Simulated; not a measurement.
**GaS (layers cut from the bulk crystal): converging the G0W0 gap**

How do accuracy and time trade against each other in G0W0 on GaS (layers cut from the bulk crystal)?

Calculated with an electronic-structure code; G0W0 on PBE, plane waves, PAW; PAW set soft_1.

### Step 1. Set-up

The cell holds 4 atoms: 2 S and 2 Ga. Cell: a = 3.592 Å, b = 3.592 Å, c = 32.500 Å, α = 90.0°, β = 90.0°, γ = 120.0°. It derives from GaS. Vacuum lies along c.

The structure was relaxed with PBE-D3(BJ). The runs that relaxed it are not among those shown. The Coulomb interaction is cut off across the vacuum.

### Step 2. 122 empty bands, screening to 28 eV

G0W0 replaces the xc potential by the self-energy, built once from these orbitals. Only a window of levels is corrected, while the sums run over the empty bands that the input names. This step takes PAW set soft_1 files.

Contents of input.yaml:

```yaml
crystal:
  lattice:
    - [3.5916923654, 0.0, 0.0]
    - [-1.7958461827, 3.110496831, 0.0]
    - [0.0, 0.0, 32.5]
  atoms:
    - { symbol: S, position: [0.6666666667, 0.3333333333, 0.4286918866] }
    - { symbol: Ga, position: [0.3333333333, 0.6666666667, 0.4623077254] }
    - { symbol: Ga, position: [0.3333333333, 0.6666666667, 0.5376922746] }
    - { symbol: S, position: [0.6666666667, 0.3333333333, 0.5713081134] }
  periodic: [true, true, false]
kpoints:
  mp_grid: { grid: [6, 6, 1] }
hamiltonian:
  xc: pbe
  pseudopotentials: { kind: paw, paw: { folder: soft_1 } }
scf:
  occupations: { method: fixed }
gw:
  n_empty_bands: 122
  ecut_chi: 28
  qp_bands: [v2, c2]
  qp_kpoints: band_edges
  screening: { model: contour_deformation }
```

Launch:

```sh
$ dft run input.yaml --threads 4 --pin off --max-ram 17510MiB --backend cpu --events-out ev --progress --plain --runs-dir out
```

Numbers of over 12 decimals in the logs are rounded to 6 here.

What it wrote:

```text
Engine: dft, aarch64-unknown-linux-gnu
Pseudopotentials: kind: paw
Pseudopotential: S, paw, valence charge 6, recommended cutoff 420 eV (normal), soft_1/S.paw
Pseudopotential: Ga, paw, valence charge 13, recommended cutoff 420 eV (normal), soft_1/Ga.paw
Functional definition: PBE
  parameter kappa = 0.804
  parameter beta = 0.066725
  exchange = pbe_x(kappa = kappa, mu = beta*pi^2/3)
  correlation = pbe_c(beta = beta)
Crystal: 4 atoms, lattice volume = 363.088 Å³
Basis set: ecut = 420 eV, 6985 PW (Γ)
Bands: 23, of which v1, the nominal top of the filled ones, is band 19 counted from 1 (18 counted from 0)
Symmetry: 12 space group operations
Space group: P-6m2 (ITA 187), of the structure as read, at distance tolerance 7.1e-5 Å
k-points: 7 of 36 (time reversal used)
Non-local potential: S, projectors of the file, l = 0: 2, l = 1: 2, l = 2: 1
Non-local potential: Ga, projectors of the file, l = 0: 2, l = 1: 2, l = 2: 3, l = 3: 1
PAW form: soft (Blöchl's): semilocal exchange-correlation on the pseudo side does not see the compensation charge
PAW one-centre angular grid: S, 110 points (default); XC on 64 Gauss nodes
PAW one-centre angular grid: Ga, 590 points (default); XC on 64 Gauss nodes
Initial density: superposition of atomic densities (neutral atoms: chi_scale 0, normalization atom)
Initial wavefunctions: pseudopotential atomic-orbital guess
Functional: x = pbe(κ = 0.804, μ = 0.219515), c = pbe(β = 0.066725)
SCF iter   1: F=—  HF=-9373.233673 eV  |F-HF|=—  |Δ(HF+E_count)|=         —  Δρ=2.13e-2  dr2=1.88e0  ethr=3.10e-3  ⟨swp⟩=7.0  Hψ=854  notcnv=0  defer=14
preconditioner: auto → Resta (q_TF=auto, 1.873 Å⁻¹)  ε∞=1.8  [insulator: Δε(μ)=2.713 eV  Ē_g=13.751 eV  n_scr=18 (ndim 8)  ℏωp=12.0 eV  f_vac=0.736  ε∞_Penn≈1.8  vacuum switching on, ρ_ref=1.4e-2 e/Å³]
SCF iter   2: F=—  HF=-9372.832141 eV  |F-HF|=—  |Δ(HF+E_count)|=   4.02e-1  Δρ=1.14e-2  dr2=4.28e-1  ethr=3.10e-3  ⟨swp⟩=4.6  Hψ=443  notcnv=0  defer=14
SCF iter   3: F=—  HF=-9372.806309 eV  |F-HF|=—  |Δ(HF+E_count)|=   2.58e-2  Δρ=4.99e-3  dr2=1.36e-1  ethr=1.13e-3  ⟨swp⟩=4.3  Hψ=340  notcnv=0  defer=14
SCF iter   4: F=—  HF=-9372.787453 eV  |F-HF|=—  |Δ(HF+E_count)|=   1.89e-2  Δρ=1.63e-3  dr2=5.63e-3  ethr=3.58e-4  ⟨swp⟩=3.9  Hψ=415  notcnv=0  defer=14
SCF iter   5: F=—  HF=-9372.788211 eV  |F-HF|=—  |Δ(HF+E_count)|=   7.58e-4  Δρ=1.91e-4  dr2=1.31e-4  ethr=1.48e-5  ⟨swp⟩=2.6  Hψ=333  notcnv=0  defer=14
SCF iter   6: F=—  HF=-9372.788223 eV  |F-HF|=—  |Δ(HF+E_count)|=   1.22e-5  Δρ=1.09e-4  dr2=3.24e-5  ethr=3.44e-7  ⟨swp⟩=3.0  Hψ=413  notcnv=0  defer=14
SCF iter   7: F=—  HF=-9372.788227 eV  |F-HF|=—  |Δ(HF+E_count)|=   3.69e-6  Δρ=3.56e-5  dr2=5.82e-6  ethr=8.51e-8  ⟨swp⟩=2.1  Hψ=295  notcnv=0  defer=14
SCF iter   8: F=—  HF=-9372.788228 eV  |F-HF|=—  |Δ(HF+E_count)|=   1.25e-6  Δρ=7.02e-6  dr2=2.32e-7  ethr=1.53e-8  ⟨swp⟩=3.0  Hψ=332  notcnv=0  defer=14
SCF iter   9: F=-9372.788228 eV  HF=-9372.788228 eV  |F-HF|=7.88e-10  |Δ(HF+E_count)|=   1.50e-7  Δρ=1.18e-6  dr2=8.07e-9  ethr=2.63e-10  ⟨swp⟩=13.9  Hψ=982  notcnv=0
SCF 1 converged in 9 iterations: F = -9372.788228 eV  dr2 = 8.07e-9
  greatest PAW one-centre occupation: 0.995 electrons in one spin orbital (limit 2), on the Ga atom at site 2 (counted from 0), in its partial waves of l = 2
NSCF: frozen V_eff on 7 k-points
G₀W₀ screening: q 1/7
[... further progress lines ...]
SCF converged after 9 iterations
Free energy (F): -9372.788228 eV
Harris-Foulkes:  -9372.788228 eV  (|F-HF|=7.88e-10)
Internal energy: -9372.788228 eV  (E = F + TS)
E sigma→0 (E₀):  -9372.788228 eV
Fermi energy:    -6.268090 eV
--- Per-component energies (eV) ---
  E_band       = -608.858316
  E_kinetic    = 433.657401
  E_local      = -75235.010095  (includes V_loc(G=0)·N_el)
  E_nonlocal   = -116.754743
  E_hartree    = 37709.505314
  E_xc         = -303.650065
  E_vxc        = -276.204742  (∫ρ·V_xc dr)
  E_paw        = -5200.233584  (= ΣΔE_a)
  E_vpaw       = -833.548975  (= ΣTr[D̂ρ^β])
  E_aug_tail   = -0.000421  (compensation charges beyond the density's cutoff)
  E_ewald      = 33339.697964
  E_smearing   = -0.000000  (= −TS)
  E_closure    = -0.000000  (closes the sum)
  Σ components = -9372.788228   (vs F -9372.788228, Δ=0.00e0)
--- Band table (eV; the first three rows and the last of 7) ---
  k-point 0: bands = [... 15 lower, -7.0780, -6.9811, -6.9811, -6.3726, -3.6595, -2.5907, -0.8715, -0.8715]
  k-point 1: bands = [... 15 lower, -8.2766, -7.4712, -7.3319, -6.2681, -2.7135, -2.3524, -0.9696, -0.4808]
  k-point 2: bands = [... 15 lower, -8.3849, -8.1053, -7.9092, -6.6950, -3.4966, -3.0297, -1.0816, -0.9918]
  k-point 6: bands = [... 15 lower, -9.9873, -8.4445, -7.8152, -7.6160, -3.5175, -2.3695, -1.2677, -0.4641]
--- G₀W₀: contour deformation, 5 samples at zero and on the imaginary axis and 2 off it, 36 q-points, 122 empty bands' worth ---
  eigenvalues of the whole cell's RPA ε∞ on this k-mesh (on a slab, of 1 + 4πα/V) = 1.1883, 2.4233, 2.4233; static W/v taken at q = 0 is 0.582754
  bands read: the sum over 141 bands ends inside a degenerate multiplet in 1 slot, whose members it reads at an even weight; the widest, k=0: bands 141 to 142 (counted from 1) at 1/2 each
  gw.qp_kpoints: band_edges: 7 of 7 stored k-points solved, in 1 pass; an edge of the gap read off the rows below is read off those points alone
    ik  band        ε_KS         Σx   Σc(E_QP)       V_xc       Z   E_QP_lin       E_QP  E_QP is
     0    18     -6.9811   -19.1823     2.3914   -16.5144  0.7650    -7.2589    -7.2576  root
     0    19     -6.3726   -16.3634     1.9223   -14.0174  0.7701    -6.7994    -6.7963  root
     0    20     -3.6595   -10.0089    -3.0341   -14.2962  0.7957    -2.3807    -2.4062  root
     0    21     -2.5907    -8.6783    -3.3888   -13.3137  0.7937    -1.3152    -1.3442  root
     1    18     -7.3319   -18.9498     2.4694   -16.1611  0.7617    -7.6530    -7.6512  root
     1    19     -6.2681   -16.6288     1.9472   -14.3116  0.7710    -6.6404    -6.6381  root
     1    20     -2.7135   -10.4492    -3.1710   -15.0432  0.7838    -1.2492    -1.2905  root
     1    21     -2.3524    -7.6690    -3.3873   -12.1966  0.7883    -1.1847    -1.2122  root
     2    18     -7.9092   -18.6847     2.6335   -15.6709  0.7551    -8.2924    -8.2894  root
     2    19     -6.6950   -16.6890     2.0100   -14.3230  0.7681    -7.0532    -7.0510  root
     2    20     -3.4966    -7.6792    -3.0684   -11.6186  0.7939    -2.6133    -2.6257  root
     2    21     -3.0297    -9.6859    -3.1448   -14.2133  0.7867    -1.6111    -1.6471  root
     3    18     -8.0844   -17.8265     2.9362   -14.4387  0.7335    -8.5417    -8.5360  root
     3    19     -7.4620   -15.9680     2.0696   -13.4435  0.7627    -7.9211    -7.9170  root
     3    20     -3.7252    -8.2948    -2.9492   -12.0540  0.7923    -2.9049    -2.9152  root
     3    21     -3.4711    -9.5465    -3.0160   -13.8937  0.7906    -2.1092    -2.1399  root
     4    18     -8.2224   -18.2977     2.6343   -15.2429  0.7510    -8.6468    -8.6429  root
     4    19     -6.4222   -16.8767     2.0006   -14.5400  0.7699    -6.7602    -6.7584  root
     4    20     -2.5117    -8.1389    -3.2043   -12.3377  0.7837    -1.4970    -1.5172  root
     4    21     -2.2549   -10.8355    -3.3025   -15.7157  0.7740    -0.6176    -0.6771  root
     5    18     -8.0071   -17.9064     2.9268   -14.5108  0.7355    -8.4819    -8.4758  root
     5    19     -7.1726   -16.3844     2.0718   -13.9160  0.7655    -7.5721    -7.5692  root
     5    20     -3.1572    -8.2454    -2.9951   -12.0547  0.7865    -2.3316    -2.3430  root
     5    21     -2.6418   -10.0405    -3.1498   -14.6565  0.7819    -1.1306    -1.1756  root
     6    18     -7.8152   -18.0227     2.9031   -14.6727  0.7382    -8.2672    -8.2621  root
     6    19     -7.6160   -15.8838     2.0361   -13.4355  0.7681    -8.0313    -8.0281  root
     6    20     -3.5175    -7.3672    -2.9759   -11.0563  0.7908    -2.7960    -2.8042  root
     6    21     -2.3695   -10.0417    -3.2556   -14.7971  0.7798    -0.8194    -0.8697  root
```

Elapsed: 33 s, on 4 threads of Arm Neoverse V2, shared host; peak memory 1.3 GiB; 2.1 min of CPU time.

This step gave:

| Property | Result |
| --- | --- |
| bands summed | 141 |
| plane waves in the screening matrix | 143 |
| q-points in the mesh | 36 |
| G0W0 gap on the mesh | 3.723 eV |
| k of the valence top | 0, 0.1667, 0 |
| k of the conduction bottom | 0, -0.5, 0 |
| starting gap on the mesh | 2.543 eV |
| Z at the valence top | 0.7710 |
| Z at the conduction bottom | 0.7923 |
| least direct G0W0 gap on the computed points | 4.390 eV |

The gap on the mesh goes from 2.54 eV to 3.72 eV, a correction of +1.18 eV. Between the two edge states, bare exchange in place of the xc potential would open the gap by 6.08 eV, and correlation takes back 4.90 eV.

### Step 3. 291 empty bands, screening to 50 eV

Bands and screening cutoff are moved together, since each hides the error of the other.

Changes to input.yaml since step 2:

```diff
@@ -18,5 +18,6 @@
   occupations: { method: fixed }
+  convergence: { dr2_threshold: 1.0e-10 }
 gw:
-  n_empty_bands: 122
-  ecut_chi: 28
+  n_empty_bands: 291
+  ecut_chi: 50.0
   qp_bands: [v2, c2]
```

What it wrote:

```text
[...]
Crystal: 4 atoms, lattice volume = 363.088 Å³
Basis set: ecut = 420 eV, 6985 PW (Γ)
Bands: 23, of which v1, the nominal top of the filled ones, is band 19 counted from 1 (18 counted from 0)
Symmetry: 12 space group operations
[...]
k-points: 7 of 36 (time reversal used)
[...]
SCF iter   1: F=—  HF=-9373.233673 eV  |F-HF|=—  |Δ(HF+E_count)|=         —  Δρ=2.13e-2  dr2=1.88e0  ethr=3.10e-3  ⟨swp⟩=7.0  Hψ=854  notcnv=0  defer=14
[...]
SCF iter  11: F=-9372.788228 eV  HF=-9372.788228 eV  |F-HF|=4.00e-11  |Δ(HF+E_count)|=  1.75e-10  Δρ=4.00e-8  dr2=7.34e-12  ethr=1.00e-12  ⟨swp⟩=14.0  Hψ=1018  notcnv=0
SCF 1 converged in 11 iterations: F = -9372.788228 eV  dr2 = 7.34e-12
[...]
NSCF: frozen V_eff on 7 k-points
G₀W₀ screening: q 1/7
[... further progress lines ...]
SCF converged after 11 iterations
Free energy (F): -9372.788228 eV
[...]
Internal energy: -9372.788228 eV  (E = F + TS)
E sigma→0 (E₀):  -9372.788228 eV
Fermi energy:    -6.268082 eV
[...]
--- Band table (eV; the first three rows and the last of 7) ---
  k-point 0: bands = [... 15 lower, -7.0780, -6.9811, -6.9811, -6.3725, -3.6594, -2.5907, -0.8715, -0.8715]
  k-point 1: bands = [... 15 lower, -8.2766, -7.4712, -7.3319, -6.2681, -2.7135, -2.3524, -0.9696, -0.4808]
  k-point 2: bands = [... 15 lower, -8.3849, -8.1052, -7.9092, -6.6950, -3.4966, -3.0297, -1.0816, -0.9918]
  k-point 6: bands = [... 15 lower, -9.9873, -8.4445, -7.8152, -7.6160, -3.5174, -2.3695, -1.2677, -0.4641]
[...]
0    18     -6.9811   -19.1823     2.1486   -16.5144  0.7571    -7.5050    -7.5003  root
     0    19     -6.3725   -16.3634     1.7012   -14.0174  0.7631    -7.0245    -7.0173  root
     0    20     -3.6594   -10.0089    -3.2656   -14.2962  0.7885    -2.6220    -2.6377  root
     0    21     -2.5907    -8.6783    -3.6410   -13.3136  0.7883    -1.5793    -1.5965  root
     1    18     -7.3319   -18.9498     2.2319   -16.1611  0.7542    -7.8943    -7.8886  root
     1    19     -6.2681   -16.6288     1.7011   -14.3116  0.7639    -6.8905    -6.8842  root
     1    20     -2.7135   -10.4492    -3.4522   -15.0432  0.7763    -1.5476    -1.5717  root
     1    21     -2.3524    -7.6690    -3.6397   -12.1966  0.7839    -1.4494    -1.4646  root
[...]
6    18     -7.8152   -18.0227     2.6939   -14.6727  0.7320    -8.4825    -8.4712  root
     6    19     -7.6160   -15.8838     1.7584   -13.4355  0.7626    -8.3149    -8.3058  root
     6    20     -3.5174    -7.3672    -3.1399   -11.0563  0.7878    -2.9636    -2.9682  root
     6    21     -2.3695   -10.0417    -3.5550   -14.7971  0.7733    -1.1398    -1.1690  root
```

Elapsed: 2 min, on 4 threads; peak memory 2.8 GiB; 7.6 min of CPU time.

Numbers from this step:

```
bands summed                                 : 310
plane waves in the screening matrix          : 277
q-points in the mesh                         : 36
G0W0 gap on the mesh                         : 3.788 eV
k of the valence top                         : 0, 0.1667, 0
k of the conduction bottom                   : 0, -0.5, 0
starting gap on the mesh                     : 2.543 eV
Z at the valence top                         : 0.7639
Z at the conduction bottom                   : 0.7883
least direct G0W0 gap on the computed points : 4.380 eV
```

Against the run with 6×6×1 mesh, 122 empty bands, screening to 28 eV, PAW set soft_1 files, the gap moves by +0.06 eV.

### Step 4. The runs together

Times are wall times on 4 threads of Arm Neoverse V2, shared host, good to a factor of about two.

| mesh | files | frequency | bands summed | cutoff (eV) | start (eV) | G0W0 (eV) | time | host memory (GiB) |
| --- | --- | --- | --- | --- | --- | --- | --- | --- |
| 6×6×1 | PAW set soft_1 | contour deformation | 141 | 28 | 2.543 | 3.723 | 33 s | 1.3 |
| 6×6×1 | PAW set soft_1 | contour deformation | 310 | 50 | 2.543 | 3.788 | 2 min | 2.8 |

How the two edges are built up, in eV (the quasiparticle level is the starting level plus Σx plus Σc less Vxc):

| run | edge | start | Σx | Σc | Vxc | Z | QP |
| --- | --- | --- | --- | --- | --- | --- | --- |
| 141 bands | valence top | -6.27 | -16.63 | 1.95 | -14.31 | 0.77 | -6.64 |
| 141 bands | conduction bottom | -3.73 | -8.29 | -2.95 | -12.05 | 0.79 | -2.92 |
| 310 bands | valence top | -6.27 | -16.63 | 1.70 | -14.31 | 0.76 | -6.88 |
| 310 bands | conduction bottom | -3.73 | -8.29 | -3.13 | -12.05 | 0.79 | -3.10 |

### Step 5. Summary of results

| Property | Result |
| --- | --- |
| 141 bands, 28 eV | 3.723 eV |
| 310 bands, 50 eV | 3.788 eV |
| estimated limit in bands and cutoff | 3.84 eV |
| mesh and start | 6×6×1, PBE |

**Reading.** A line in one over the bands through the two rungs gives 3.84 eV, +0.05 eV from the top rung; with two points alone it is an unchecked estimate. The rungs stand 0.12 eV (141 bands) and 0.05 eV (310 bands) from it. From 141 to 310 bands the gap moves by +0.06 eV while the time grows 3.6-fold. Σc changes by −0.25 eV at the valence top and −0.18 eV at the conduction bottom, so the levels themselves move more than the gap between them. The mesh in the plane is coarse for a sheet; gap and any exciton binding can still move on denser ones. The many-body steps are scalar-relativistic: spin-orbit coupling is not in them.

[Paths, hosts, dates, memory and timing lines, banners, echoed tables and standing remarks are left out of the program output.]

[Logs are printed without paths, hosts, clocks, repeated set-up lines and the standing remarks that a program may print on its own settings, such as how far it seeks lower states.]

[Runs of the session that timed out or met a known fault of the program may be left out.]

[Cells called generated may have been cut or substituted from an entry of the Crystallography Open Database or the Materials Project.]

[Hosts, paths, dates, database ids (printed as entryN), source tags and the programs' standing remarks are cut or masked in the printed files.]
